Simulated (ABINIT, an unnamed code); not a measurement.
# TlBr (Pm-3m): G0W0 with ABINIT, start to end, part 3 of 3

Wanted: ground state, empty states, screening and self-energy for TlBr (Pm-3m).

ABINIT 10.8.3.22 (patched build); PBE and many-body steps on it, plane waves. Known limits of the many-body steps: not at the basis limit; exchange with frozen shells missing; no spin-orbit coupling; coarse k mesh.

So far. Step 4 (Empty states on the mesh, 2×2×2 mesh, 122 bands): On this mesh the gap is 1.863 eV. Step 5 (Screening, 2×2×2 mesh, 112 bands, screening to 176.9 eV): Local fields lower ε∞ by 12 %. On a Γ-centred mesh this coarse the value itself is usually too large, while a short band sum pulls it down.

### 6. Self-energy, 2×2×2 mesh, 112 bands, screening to 176.9 eV

The self-energy is evaluated for the states that the input lists, and the levels follow from it, in one-shot runs by the linearised quasiparticle equation.

This step: G0W0 on PBE, plane waves, norm-conserving pseudopotentials.

Contents of run.abi:

```
acell 3*1.0 Angstrom
rprim 
  3.980000000000 0.000000000000 0.000000000000
  0.000000000000 3.980000000000 0.000000000000
  0.000000000000 0.000000000000 3.980000000000
ntypat 2
znucl 81 35
natom 2
typat 1 2
xred 
  0.000000000000 0.000000000000 0.000000000000
  0.500000000000 0.500000000000 0.500000000000
pp_dirpath "pseudos"
pseudos "Tl.upf, Br.upf"
ecut 27
ngkpt 2 2 2
nshiftk 1
shiftk 0 0 0
kptopt 1
chksymbreak 0
istwfk *1
occopt 1
irdwfk 1
optdriver 4
nband 112
gwcalctyp 0
ecutsigx 27
symsigma 1
nkptgw 2
kptgw 
  0.5000000000 0.0000000000 0.0000000000
  0.0000000000 0.0000000000 0.0000000000
bdgw 
  8 13
  8 12
ecuteps 6.5
irdscr 1
ppmodel 1
indata_prefix "in"
outdata_prefix "out"
tmpdata_prefix "tmp"
```

On the command line:

```sh
$ abinit run.abi > log
```

Numbers of over 12 decimals in the logs are rounded to 6 here.

Output:

```text
.Version 10.8.3.22 of ABINIT. v10.8.2 released Aug 2026.

 Symmetries : space group Pm -3 m (#221); Bravais cP (primitive cubic)
[... echo of the input left out ...]
== DATASET  1 ==================================================================
-   mpi_nproc: 1, omp_nthreads: -1 (-1 if OMP is not activated)

--- !DatasetInfo
iteration_state: {dtset: 1, }
dimensions: {natom: 2, nkpt: 4, mband: 112, nsppol: 1, nspinor: 1, nspden: 1, mpw: 2897, }
cutoff_energies: {ecut:  27.0, pawecutdg:  -1.0, }
electrons: {nelect:   2.00000000E+01, charge:   0.00000000E+00, occopt:   1.00000000E+00, tsmear:   1.00000000E-02, }

 SIGMA: Calculation of the GW corrections

 Based on a program developped by R.W. Godby, V. Olevano, G. Onida, and L. Reining.
 Incorporated in ABINIT by V. Olevano, G.-M. Rignanese, and M. Torrent.
.Using double precision arithmetic ; gwpc =  8

[... cell and pseudopotentials left out ...]
--------------------------------------------------------------------------------

 ==== K-mesh for the wavefunctions ====
 Number of points in the irreducible wedge :     4
[... list of points left out ...]
 Together with 48 symmetry operations and time-reversal symmetry
 yields     8 points in the full Brillouin Zone.

 ==== Q-mesh for screening function ====
 Number of points in the irreducible wedge :     4
[... list of points left out ...]
 Together with 48 symmetry operations and time-reversal symmetry
 yields     8 points in the full Brillouin Zone.

 vcoul_init : cutoff-mode = AUXILIARY_FUNCTION
 q-points for optical limit:   1
     1)      0.000010    0.000020    0.000030
 setmesh: FFT mesh size selected  =    36x   36x   36
          total number of points  =        46656

 Number of electrons calculated from density =   20.0000; Expected =   20.0000
 average of density, n =  0.047009
 r_s =    1.7189
 omega_plasma =   20.9145 [eV]

 === KS Band Gaps ===
  >>>> For spin  1
   Minimum direct gap =   1.8632 [eV], located at k-point      :   0.5000  0.0000  0.0000
   Fundamental gap    =   1.8632 [eV], Top of valence bands at :   0.5000  0.0000  0.0000
                                       Bottom of conduction at :   0.5000  0.0000  0.0000
 SIGMA fundamental parameters:
 PLASMON POLE MODEL  1
 number of plane-waves for SigmaX                 2897
 number of plane-waves for SigmaC and W            341
 number of plane-waves for wavefunctions          2897
 number of bands                                   112
 number of independent spin polarizations            1
 number of spinorial components                      1
 number of k-points in IBZ                           4
 number of q-points in IBZ                           4
 number of symmetry operations                      48
 number of k-points in BZ                            8
 number of q-points in BZ                            8
 number of frequencies for dSigma/dE                 9
 frequency step for dSigma/dE [eV]                0.25
 number of omega for Sigma on real axis              0
 max omega for Sigma on real axis  [eV]           0.00
 zcut for avoiding poles [eV]                     0.10

 EPSILON^-1 parameters (SCR file):
 dimension of the eps^-1 matrix on file            341
 dimension of the eps^-1 matrix used               341
 number of plane-waves for wavefunctions          2897
 number of bands                                   112
 number of q-points in IBZ                           4
 number of frequencies                               2
 number of real frequencies                          1
 number of imag frequencies                          1

 matrix elements of self-energy operator (all in [eV])

 Perturbative Calculation

--- !SelfEnergy_ee
iteration_state: {dtset: 1, }
kpoint     : [   0.500,    0.000,    0.000, ]
spin       : 1
KS_gap     :    1.863
QP_gap     :    2.496
Delta_QP_KS:    0.633
data: !SigmaeeData |
     Band     E0 <VxcDFT>   SigX SigC(E0)      Z dSigC/dE  Sig(E)    E-E0       E
        8   1.391 -13.101 -16.613   2.850   0.778  -0.285 -13.615  -0.514   0.877
        9   1.391 -13.101 -16.613   2.850   0.778  -0.285 -13.615  -0.514   0.877
       10   2.190 -13.375 -15.870   1.758   0.789  -0.267 -13.956  -0.581   1.609
       11   4.053  -8.537  -5.207  -3.266   0.813  -0.229  -8.485   0.052   4.105
       12   7.964  -9.384  -5.600  -3.508   0.809  -0.236  -9.162   0.223   8.186
       13   7.964  -9.384  -5.600  -3.508   0.809  -0.236  -9.162   0.223   8.186

--- !SelfEnergy_ee
iteration_state: {dtset: 1, }
kpoint     : [   0.000,    0.000,    0.000, ]
spin       : 1
KS_gap     :    8.318
QP_gap     :    9.255
Delta_QP_KS:    0.937
data: !SigmaeeData |
     Band     E0 <VxcDFT>   SigX SigC(E0)      Z dSigC/dE  Sig(E)    E-E0       E
        8   0.893 -12.426 -16.077   2.878   0.777  -0.287 -13.027  -0.601   0.291
        9   0.893 -12.426 -16.077   2.878   0.777  -0.287 -13.027  -0.601   0.291
       10   0.893 -12.426 -16.077   2.878   0.777  -0.287 -13.027  -0.601   0.291
       11   9.211  -7.982  -3.334  -4.234   0.811  -0.233  -7.646   0.336   9.546
       12   9.211  -7.982  -3.334  -4.234   0.811  -0.233  -7.646   0.336   9.546

== END DATASET(S) ==============================================================
================================================================================

 -outvars: echo values of variables after computation  --------
           etotal      0.0000000000E+00
            nband         112
             nkpt           4
          spgroup         221
 [... the other variables as echoed above ...]

 Calculation completed.
```

This step gave:

- G0W0 gap on the points computed: 2.496 eV
- starting gap on the mesh: 1.863 eV
- k of the valence top: 0.5, 0, 0
- k of the conduction bottom: 0.5, 0, 0
- Z at the valence top: 0.789
- Z at the conduction bottom: 0.813
- least direct G0W0 gap on the computed points: 2.496 eV

The gap on the mesh goes from 1.86 eV to 2.50 eV, a correction of +0.63 eV.

Limits: finite bands, cutoff and mesh; exchange with frozen shells missing; no spin-orbit coupling; coarse k mesh. v1 is the top filled band, c1 the lowest empty one. Levels before and after the correction, in eV, zero at the valence-band top of each column:

```csv
,conduction bottom,valence top
Kohn-Sham,1.86,0.00
G0W0,2.50,0.00
```

```csv
,level,energy (eV)
Kohn-Sham,(0.5 0 0) v3-v2,-0.799
Kohn-Sham,(0.5 0 0) v1,0.000
Kohn-Sham,(0.5 0 0) c1,1.863
Kohn-Sham,(0.5 0 0) c2-c3,5.773
G0W0,(0.5 0 0) v3-v2,-0.732
G0W0,(0.5 0 0) v1,0.000
G0W0,(0.5 0 0) c1,2.496
G0W0,(0.5 0 0) c2-c3,6.577
```

### 8. Summary of results

- PBE gap: 1.86 eV, direct
- G0W0 gap on the mesh: 2.50 eV
- GW settings: 2×2×2 mesh, 112 bands, screening to 176.9 eV, Godby-Needs plasmon pole
- known limits: not at the basis limit; exchange with frozen shells missing; no spin-orbit coupling; coarse k mesh

**Reading.** G0W0 moves the gap on the mesh from 1.86 eV to 2.50 eV (+0.63 eV), with Z of 0.79 and 0.81 at the edges. Local fields lower the RPA ε∞ on this mesh from 18.20 to 16.02; a Γ-centred mesh this coarse tends to raise both, most where the direct gap is narrow, while a short band sum lowers them. Only 2 of the mesh's irreducible points were corrected, so a valley elsewhere could overtake. Bands and cutoff are finite, so the gap is not at the basis limit. The miss can reach some tenths of an eV and take either sign; the mesh is an error of its own. In the G0W0 run levels were corrected at 2 k points alone, so a gap called «on the mesh» is the least over those, and an edge elsewhere would be missed. The 2×2×2 mesh is coarse for this cell, which bears on the long-range parts of exchange and screening. Where an edge is built on 6p states of lead, bismuth or thallium, scalar-relativistic gaps usually stand too wide, by a few tenths to over one eV. The norm-conserving file of at least one element keeps a d shell over frozen s and p shells of the same row. Exchange with those shells is missing from the self-energy, an error of 0.3 to 0.9 eV in cases checked, whose sign depends on which edge lies on those atoms. The many-body steps are scalar-relativistic: spin-orbit coupling is not in them.

[Paths, hosts, dates, memory and timing lines, banners, echoed tables and standing remarks are left out of the program output.]

[Logs are printed without paths, hosts, clocks, repeated set-up lines and the standing remarks that a program may print on its own settings, such as how far it seeks lower states.]

[Runs of the session that timed out or met a known fault of the program may be left out.]

[Hosts, paths, dates, database ids (printed as entryN), source tags and the programs' standing remarks are cut or masked in the printed files.]

[G0W0 gaps are taken among the corrected bands and points alone; a level outside them can change the order at an edge.]

[Where the unnamed code stands beside ABINIT at settings called matched, ABINIT's density can come from a denser mesh and the files from another edition; pairs whose starting gaps differed by over 0.03 eV were left out, so agreement reads better than it is.]
